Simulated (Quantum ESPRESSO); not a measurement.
**AlN (P6_3mc): modes at Γ and the response to a field**

Which modes does AlN (P6_3mc) have at the zone centre?

Method: DFT LDA, scalar-relativistic, plane waves, PseudoDojo norm-conserving pseudopotentials, in Quantum ESPRESSO 7.5.

The experiments to compare with:

“Electronic structure and chemical bonding anisotropy investigation of wurtzite AlN” (2011, arxiv:1112.6088) quotes from earlier work for AlN, wurtzite (literature value): lattice constant a (a lattice parameter, reported experimental value) 3.111 Å [Literature experimental value cited in the paper's theory part].

“Bond-bending modes and stability of tetrahedral semiconductors under high pressure: a puzzle of AlN” (2003, arxiv:cond-mat/0301045) reports for AlN, wurtzite, by Raman, backscattering, 514.5 nm (20 um thick crystal grown on sapphire by vapor phase epitaxy, 300 K): Raman mode (E2(low), bond-bending E2^1) 249 cm⁻¹; Raman mode (A1(TO)) 610 cm⁻¹; Raman mode (E2(high), E2^2) 657 cm⁻¹; Raman mode (E1(TO)) 669 cm⁻¹.

The database entry behind the starting cell differs from later determinations by our own check (inner coordinate u about 0.002 short), so it need not match the best structure at ambient conditions.

## 1. Starting point

The structure is hexagonal, space group P6_3mc (No. 186). The conventional cell has a = 3.113 Å, b = 3.113 Å, c = 4.981 Å, α = 90.00°, β = 90.00°, γ = 120.00°. Nearest to Al lie 4 N at 1.89 Å. Nearest to N lie 4 Al at 1.89 Å. Farther neighbours and most contacts between anions are not listed.

Structure file:

```cif
data_structure
_symmetry_space_group_name_H-M 'P6_3mc'
_symmetry_Int_Tables_number 186
_cell_length_a 3.1130
_cell_length_b 3.1130
_cell_length_c 4.9810
_cell_angle_alpha 90.000
_cell_angle_beta 90.000
_cell_angle_gamma 120.000
_cell_volume 41.80
loop_
_atom_site_label
_atom_site_type_symbol
_atom_site_symmetry_multiplicity
_atom_site_Wyckoff_symbol
_atom_site_fract_x
_atom_site_fract_y
_atom_site_fract_z
_atom_site_occupancy
Al1 Al 2 b 0.33333 0.66667 0.00000 1
N1 N 2 b 0.33333 0.66667 0.38000 1
```

## 2. A first look

Before anything dear is run, a loose run with smearing shows whether this is a metal and how far the cell is from rest.

probe.in reads:

```
 &control
    calculation='scf',
    prefix='x',
    outdir='./tmp',
    pseudo_dir='./pseudo',
    tprnfor=.true.,
    tstress=.true.,
    verbosity='high',
 /
 &system
    ibrav=4,
    celldm(1)=5.88271743,
    celldm(3)=1.60006425,
    nat=4,
    ntyp=2,
    ecutwfc=72.0,
    occupations='smearing',
    smearing='gaussian',
    degauss=0.01,
 /
 &electrons
    conv_thr=1.0d-07,
    mixing_beta=0.7,
    electron_maxstep=100,
 /
ATOMIC_SPECIES
 Al     26.9815  Al.upf
 N      14.0070  N.upf
ATOMIC_POSITIONS crystal
 Al     0.333333333   0.666666667   0.000000000
 Al     0.666666667   0.333333333   0.500000000
 N      0.333333333   0.666666667   0.380000000
 N      0.666666667   0.333333333   0.880000000
K_POINTS automatic
 6 6 4 0 0 0
```

Command:

```console
> OMP_NUM_THREADS=1 mpirun -n 4 pw.x -nk 4 -in probe.in > probe.out
```

The program printed:

```text
[banners, grids, parts of the stress and lines that vanish by symmetry left out]
Program PWSCF v.7.5
     bravais-lattice index     =            4
     lattice parameter (alat)  =       5.8827  a.u.
[...]
kinetic-energy cutoff     =      72.0000  Ry
     charge density cutoff     =     288.0000  Ry
     scf convergence threshold =      1.0E-07
[...]
Exchange-correlation= SLA  PW   NOGX NOGC
                           (   1   4   0   0   0   0   0)
[...]
12 Sym. Ops. (no inversion) found ( 6 have fractional translation)
[...]
(     0          1          0      )
                  (     0          0          1      )
[...]
(  0.0000000  1.0000000  0.0000000 )
                  (  0.0000000  0.0000000  1.0000000 )
[...]
(     0         -1          0      )       (  0.0000000 )
[...]
(     0          0          1      )
[...]
( -0.8660254 -0.5000000  0.0000000 )
                  (  0.0000000  0.0000000  1.0000000 )
[...]
number of k points=    21  Gaussian smearing, width (Ry)=  0.0100
[...]
End of self-consistent calculation
[...]
the Fermi energy is     8.3861 ev
!    total energy              =     -51.37249097 Ry
[...]
convergence has been achieved in   9 iterations
[...]
atom    1 type  1   force =     0.00000000    0.00000000   -0.00448601
     atom    2 type  1   force =     0.00000000    0.00000000   -0.00448601
     atom    3 type  2   force =     0.00000000    0.00000000    0.00448601
     atom    4 type  2   force =    -0.00000000   -0.00000000    0.00448601
[...]
Total force =     0.008972     Total SCF correction =     0.000004
[...]
total   stress  (Ry/bohr**3)                   (kbar)     P=      -63.48
[...]
XML data file, charge density, pseudopotentials, collected wavefunctions

   JOB DONE.
```

Elapsed: 3.9 s, on 4 MPI ranks of Arm Neoverse V2, shared host.

This step gave:

* volume per atom: 10.45 Å³
* pressure: -6.348 GPa
* gap on the k-mesh: 4.255 eV

A gap of 4.3 eV opens on this mesh, so the crystal is taken as an insulator; the start stands at -6.3 GPa.

## 3. Relaxation

Frequencies change by per cents with a per cent of volume, so the structure is first brought to rest at this level of theory.

relax.in reads:

```
 &control
    calculation='vc-relax',
    prefix='x',
    outdir='./tmp',
    pseudo_dir='./pseudo',
    tprnfor=.true.,
    tstress=.true.,
    forc_conv_thr=2.0d-05,
    etot_conv_thr=1.0d-07,
    nstep=40,
 /
 &system
    ibrav=4,
    celldm(1)=5.88271743,
    celldm(3)=1.60006425,
    nat=4,
    ntyp=2,
    ecutwfc=72.0,
    occupations='fixed',
    nbnd=10,
 /
 &electrons
    conv_thr=1.0d-11,
    mixing_beta=0.7,
    electron_maxstep=100,
 /
 &ions
 /
 &cell
    press_conv_thr=0.2,
 /
ATOMIC_SPECIES
 Al     26.9815  Al.upf
 N      14.0070  N.upf
ATOMIC_POSITIONS crystal
 Al     0.333333333   0.666666667   0.000000000
 Al     0.666666667   0.333333333   0.500000000
 N      0.333333333   0.666666667   0.380000000
 N      0.666666667   0.333333333   0.880000000
K_POINTS automatic
 9 9 4 0 0 0
```

Command:

```console
> OMP_NUM_THREADS=1 mpirun -n 4 pw.x -nk 4 -in relax.in > relax.out
```

The program printed:

```text
[banners, grids, parts of the stress and lines that vanish by symmetry left out]
[banner, memory and clock lines left out]
Program PWSCF v.7.5

[...]
kinetic-energy cutoff     =      72.0000  Ry
     charge density cutoff     =     288.0000  Ry
     scf convergence threshold =      1.0E-11
[...]
energy convergence thresh.=      1.0E-07
     force convergence thresh. =      2.0E-05
     press convergence thresh. =      2.0E-01
     Exchange-correlation= SLA  PW   NOGX NOGC
                           (   1   4   0   0   0   0   0)
[...]
12 Sym. Ops. (no inversion) found ( 6 have fractional translation)
[...]
number of k points=    36
[...]
End of self-consistent calculation
[...]
highest occupied, lowest unoccupied level (ev):     6.7930   11.0484
!    total energy              =     -51.37259443 Ry
[...]
convergence has been achieved in  16 iterations
[...]
atom    1 type  1   force =     0.00000000    0.00000000   -0.00444012
     atom    2 type  1   force =     0.00000000    0.00000000   -0.00444012
     atom    3 type  2   force =     0.00000000    0.00000000    0.00444012
     atom    4 type  2   force =     0.00000000   -0.00000000    0.00444012
     Total force =     0.008880     Total SCF correction =     0.000000
[...]
total   stress  (Ry/bohr**3)                   (kbar)     P=      -63.09
[...]
number of bfgs steps    =   0
[...]
CELL_PARAMETERS (alat=  5.88271743)
[...]
ATOMIC_POSITIONS (crystal)
Al               0.3333333330        0.6666666670       -0.0004717146
Al               0.6666666670        0.3333333330        0.4995282854
N                0.3333333330        0.6666666670        0.3804717146
N                0.6666666670        0.3333333330        0.8804717146
[...]
New effective cutoffs (rho, wfc):  294.80   73.70
[...]
End of self-consistent calculation
[...]
highest occupied, lowest unoccupied level (ev):     7.1413   11.6805
!    total energy              =     -51.37456134 Ry
[...]
convergence has been achieved in  10 iterations
[...]
atom    1 type  1   force =    -0.00000000   -0.00000000   -0.00132872
     atom    2 type  1   force =    -0.00000000   -0.00000000   -0.00132872
     atom    3 type  2   force =    -0.00000000    0.00000000    0.00132872
     atom    4 type  2   force =     0.00000000   -0.00000000    0.00132872
     Total force =     0.002657     Total SCF correction =     0.000000
[...]
total   stress  (Ry/bohr**3)                   (kbar)     P=        2.96
[...]
number of bfgs steps    =   1
[...]
CELL_PARAMETERS (alat=  5.88271743)
[...]
ATOMIC_POSITIONS (crystal)
[...]
New effective cutoffs (rho, wfc):  294.39   73.60
[...]
End of self-consistent calculation
[...]
highest occupied, lowest unoccupied level (ev):     7.1338   11.6548
!    total energy              =     -51.37457423 Ry
[...]
convergence has been achieved in   7 iterations
[...]
atom    1 type  1   force =    -0.00000000   -0.00000000   -0.00096267
     atom    2 type  1   force =    -0.00000000   -0.00000000   -0.00096267
     atom    3 type  2   force =     0.00000000    0.00000000    0.00096267
     atom    4 type  2   force =     0.00000000    0.00000000    0.00096267
     Total force =     0.001925     Total SCF correction =     0.000000
[...]
number of bfgs steps    =   3
[...]
CELL_PARAMETERS (alat=  5.88271743)
[...]
ATOMIC_POSITIONS (crystal)
[...]
New effective cutoffs (rho, wfc):  293.99   73.51
[...]
End of self-consistent calculation
[...]
highest occupied, lowest unoccupied level (ev):     7.1518   11.6558
!    total energy              =     -51.37458512 Ry
[...]
convergence has been achieved in   7 iterations
[...]
Total force =     0.000058     Total SCF correction =     0.000000
[...]
total   stress  (Ry/bohr**3)                   (kbar)     P=       -0.52
[...]
number of bfgs steps    =   4
[...]
CELL_PARAMETERS (alat=  5.88271743)
[...]
ATOMIC_POSITIONS (crystal)
[...]
New effective cutoffs (rho, wfc):  294.01   73.52
[...]
End of self-consistent calculation
[...]
highest occupied, lowest unoccupied level (ev):     7.1550   11.6602
!    total energy              =     -51.37458526 Ry
[...]
convergence has been achieved in   6 iterations
[...]
Total force =     0.000013     Total SCF correction =     0.000000
[...]
total   stress  (Ry/bohr**3)                   (kbar)     P=       -0.08
[...]
number of bfgs steps    =   5
[...]
small trust_radius: resetting bfgs history
[...]
CELL_PARAMETERS (alat=  5.88271743)
[...]
ATOMIC_POSITIONS (crystal)
[...]
New effective cutoffs (rho, wfc):  294.02   73.52
[...]
End of self-consistent calculation
[...]
highest occupied, lowest unoccupied level (ev):     7.1554   11.6610
!    total energy              =     -51.37458526 Ry
[...]
convergence has been achieved in   7 iterations
[...]
atom    1 type  1   force =     0.00000000    0.00000000    0.00000355
     atom    2 type  1   force =     0.00000000    0.00000000    0.00000355
     atom    3 type  2   force =    -0.00000000   -0.00000000   -0.00000355
     atom    4 type  2   force =     0.00000000    0.00000000   -0.00000355
     Total force =     0.000007     Total SCF correction =     0.000000
[...]
total   stress  (Ry/bohr**3)                   (kbar)     P=        0.01
[...]
bfgs converged in   7 scf cycles and   6 bfgs steps
[...]
End of BFGS Geometry Optimization
     Final enthalpy           =     -51.3745852621 Ry
     File ./tmp/x.bfgs deleted, as requested
[...]
CELL_PARAMETERS (alat=  5.88271743)
[...]
ATOMIC_POSITIONS (crystal)
[...]
N                0.3333333330        0.6666666670        0.3809953784
N                0.6666666670        0.3333333330        0.8809953784
[...]
Final scf calculation at the relaxed structure.
[...]
kinetic-energy cutoff     =      72.0000  Ry
     charge density cutoff     =     288.0000  Ry
     scf convergence threshold =      1.0E-13
[...]
press convergence thresh. =      2.0E-01
     Exchange-correlation= SLA  PW   NOGX NOGC
                           (   1   4   0   0   0   0   0)
[...]
12 Sym. Ops. (no inversion) found ( 6 have fractional translation)
[...]
number of k points=    36
[...]
c_bands:  1 eigenvalues not converged
[...]
End of self-consistent calculation
[...]
highest occupied, lowest unoccupied level (ev):     7.1552   11.6608
!    total energy              =     -51.37433930 Ry
[...]
convergence has been achieved in  18 iterations
[...]
atom    1 type  1   force =     0.00000000   -0.00000000    0.00000033
     atom    2 type  1   force =     0.00000000    0.00000000    0.00000033
     atom    3 type  2   force =    -0.00000000   -0.00000000   -0.00000033
     atom    4 type  2   force =    -0.00000000   -0.00000000   -0.00000033
     Total force =     0.000001     Total SCF correction =     0.000000
[...]
total   stress  (Ry/bohr**3)                   (kbar)     P=       -1.34
[...]
XML data file, charge density, pseudopotentials, collected wavefunctions
```

Wall time 33 s (4 MPI ranks); 2.2 min of CPU time.

The steps of the relaxation:

```
step  energy less that of the first step (eV)  largest force (eV/Å)  pressure (GPa)  volume (Å³)
   1                                   0.0000                0.1142           -6.31        41.80
   2                                  -0.0268                0.0342            0.30        40.47
   3                                  -0.0269                0.0248           -0.01        40.53
   4                                  -0.0271                0.0091           -0.12        40.54
   5                                  -0.0271                0.0008           -0.05        40.53
   6                                  -0.0271                0.0002           -0.01        40.52
   7                                  -0.0271                0.0001            0.00        40.52
   8                                  -0.0237                0.0000           -0.13        40.52
```

```
conventional cell, symmetrised  before  after  change
                         a (Å)   3.113  3.081  -1.0 %
                         b (Å)   3.113  3.081  -1.0 %
                         c (Å)   4.981  4.930  -1.0 %
              volume (Å³/atom)   10.45  10.13  -3.1 %
```

Final coordinates:

```
Al N
1.0
     3.08056    0.00000    0.00000
    -1.54028    2.66784    0.00000
     0.00000    0.00000    4.93034
Al N
2 2
Direct
  0.33333 0.66667 0.99900
  0.66667 0.33333 0.49900
  0.33333 0.66667 0.38100
  0.66667 0.33333 0.88100
```

The last row of the table of steps is pw.x's closing run on a basis chosen anew for the final cell, so its energy can jump.

This step gave:

| Property | Result |
| --- | --- |
| volume per atom | 10.13 Å³ |
| pressure | -0.1333 GPa |
| gap on the k-mesh | 4.506 eV |

The volume changes by -3.1 % from the cell with which this run began.

## 4. Relaxing the cell and atoms

A variable-cell run keeps the plane waves of its start, so its end shows a stress on a fresh basis; a second run from that cell removes it.

Changes to relax.in since step 3:

```diff
@@ -13,4 +13,4 @@
     ibrav=4,
-    celldm(1)=5.88271743,
-    celldm(3)=1.60006425,
+    celldm(1)=5.82140939,
+    celldm(3)=1.60046903,
     nat=4,
@@ -35,6 +35,6 @@
 ATOMIC_POSITIONS crystal
- Al     0.333333333   0.666666667   0.000000000
- Al     0.666666667   0.333333333   0.500000000
- N      0.333333333   0.666666667   0.380000000
- N      0.666666667   0.333333333   0.880000000
+ Al     0.333333333   0.666666667  -0.000995378
+ Al     0.666666667   0.333333333   0.499004622
+ N      0.333333333   0.666666667   0.380995378
+ N      0.666666667   0.333333333   0.880995378
 K_POINTS automatic
```

The program printed:

```text
[banners, grids, parts of the stress and lines that vanish by symmetry left out]
[banner, memory and clock lines left out]
Program PWSCF v.7.5

[...]
kinetic-energy cutoff     =      72.0000  Ry
     charge density cutoff     =     288.0000  Ry
     scf convergence threshold =      1.0E-11
[...]
energy convergence thresh.=      1.0E-07
     force convergence thresh. =      2.0E-05
     press convergence thresh. =      2.0E-01
     Exchange-correlation= SLA  PW   NOGX NOGC
                           (   1   4   0   0   0   0   0)
[...]
12 Sym. Ops. (no inversion) found ( 6 have fractional translation)
[...]
number of k points=    36
[...]
End of self-consistent calculation
[...]
highest occupied, lowest unoccupied level (ev):     7.1552   11.6608
!    total energy              =     -51.37433930 Ry
[...]
convergence has been achieved in  16 iterations
[...]
atom    1 type  1   force =     0.00000000   -0.00000000    0.00000031
     atom    2 type  1   force =    -0.00000000    0.00000000    0.00000031
     atom    3 type  2   force =     0.00000000    0.00000000   -0.00000031
     atom    4 type  2   force =    -0.00000000   -0.00000000   -0.00000031
     Total force =     0.000001     Total SCF correction =     0.000000
[...]
total   stress  (Ry/bohr**3)                   (kbar)     P=       -1.33
[...]
number of bfgs steps    =   0
[...]
CELL_PARAMETERS (alat=  5.82140939)
[...]
ATOMIC_POSITIONS (crystal)
Al               0.3333333330        0.6666666670       -0.0009953453
Al               0.6666666670        0.3333333330        0.4990046547
N                0.3333333330        0.6666666670        0.3809953453
N                0.6666666670        0.3333333330        0.8809953453
[...]
New effective cutoffs (rho, wfc):  288.02   72.03
[...]
End of self-consistent calculation
[...]
highest occupied, lowest unoccupied level (ev):     7.1625   11.6743
!    total energy              =     -51.37434006 Ry
[...]
convergence has been achieved in   8 iterations
[...]
atom    1 type  1   force =     0.00000000    0.00000000   -0.00000930
     atom    2 type  1   force =     0.00000000    0.00000000   -0.00000930
     atom    3 type  2   force =     0.00000000    0.00000000    0.00000930
     atom    4 type  2   force =     0.00000000    0.00000000    0.00000930
     Total force =     0.000019     Total SCF correction =     0.000000
[...]
total   stress  (Ry/bohr**3)                   (kbar)     P=        0.14
[...]
number of bfgs steps    =   1
[...]
small trust_radius: resetting bfgs history
[...]
CELL_PARAMETERS (alat=  5.82140939)
[...]
ATOMIC_POSITIONS (crystal)
[...]
New effective cutoffs (rho, wfc):  288.01   72.03
[...]
End of self-consistent calculation
[...]
highest occupied, lowest unoccupied level (ev):     7.1618   11.6729
!    total energy              =     -51.37434007 Ry
[...]
convergence has been achieved in   8 iterations
[...]
atom    1 type  1   force =     0.00000000   -0.00000000   -0.00001106
     atom    2 type  1   force =     0.00000000    0.00000000   -0.00001106
     atom    3 type  2   force =     0.00000000   -0.00000000    0.00001106
     atom    4 type  2   force =     0.00000000   -0.00000000    0.00001106
     Total force =     0.000022     Total SCF correction =     0.000000
[...]
total   stress  (Ry/bohr**3)                   (kbar)     P=       -0.01
[...]
bfgs converged in   3 scf cycles and   2 bfgs steps
[...]
End of BFGS Geometry Optimization
     Final enthalpy           =     -51.3743400696 Ry
     File ./tmp/x.bfgs deleted, as requested
[...]
CELL_PARAMETERS (alat=  5.82140939)
[...]
ATOMIC_POSITIONS (crystal)
[...]
N                0.3333333330        0.6666666670        0.3809963432
N                0.6666666670        0.3333333330        0.8809963432
[...]
Final scf calculation at the relaxed structure.
[...]
kinetic-energy cutoff     =      72.0000  Ry
     charge density cutoff     =     288.0000  Ry
     scf convergence threshold =      1.0E-13
[...]
press convergence thresh. =      2.0E-01
     Exchange-correlation= SLA  PW   NOGX NOGC
                           (   1   4   0   0   0   0   0)
[...]
12 Sym. Ops. (no inversion) found ( 6 have fractional translation)
[...]
number of k points=    36
[...]
c_bands:  1 eigenvalues not converged
[...]
End of self-consistent calculation
[...]
highest occupied, lowest unoccupied level (ev):     7.1618   11.6729
!    total energy              =     -51.37433621 Ry
[...]
convergence has been achieved in  19 iterations
[...]
atom    1 type  1   force =    -0.00000000   -0.00000000   -0.00001117
     atom    2 type  1   force =    -0.00000000   -0.00000000   -0.00001117
     atom    3 type  2   force =     0.00000000    0.00000000    0.00001117
     atom    4 type  2   force =     0.00000000   -0.00000000    0.00001117
     Total force =     0.000022     Total SCF correction =     0.000000
[...]
total   stress  (Ry/bohr**3)                   (kbar)     P=       -0.03
[...]
XML data file, charge density, pseudopotentials, collected wavefunctions
```

It took 21 s on 4 MPI ranks; 82 s of CPU time.

Little changed from the start: no atom moved by 0.005 Å and no cell edge by 0.1 %.

The last row of the table of steps is pw.x's closing run on a basis chosen anew for the final cell, so its energy can jump.

This step gave:

```yaml
volume_per_atom: 10.12 Å³
pressure: -0.003667 GPa
gap_on_the_k_mesh: 4.511 eV
```

(Continued in part 2 of 3.)

[Host names and launcher messages were left out of these logs when they were recorded.]

[Logs are printed without paths, hosts, clocks, repeated set-up lines and the standing remarks that a program may print on its own settings, such as how far it seeks lower states.]

[Hosts, paths, dates, database ids (printed as entryN), source tags and the programs' standing remarks are cut or masked in the printed files.]
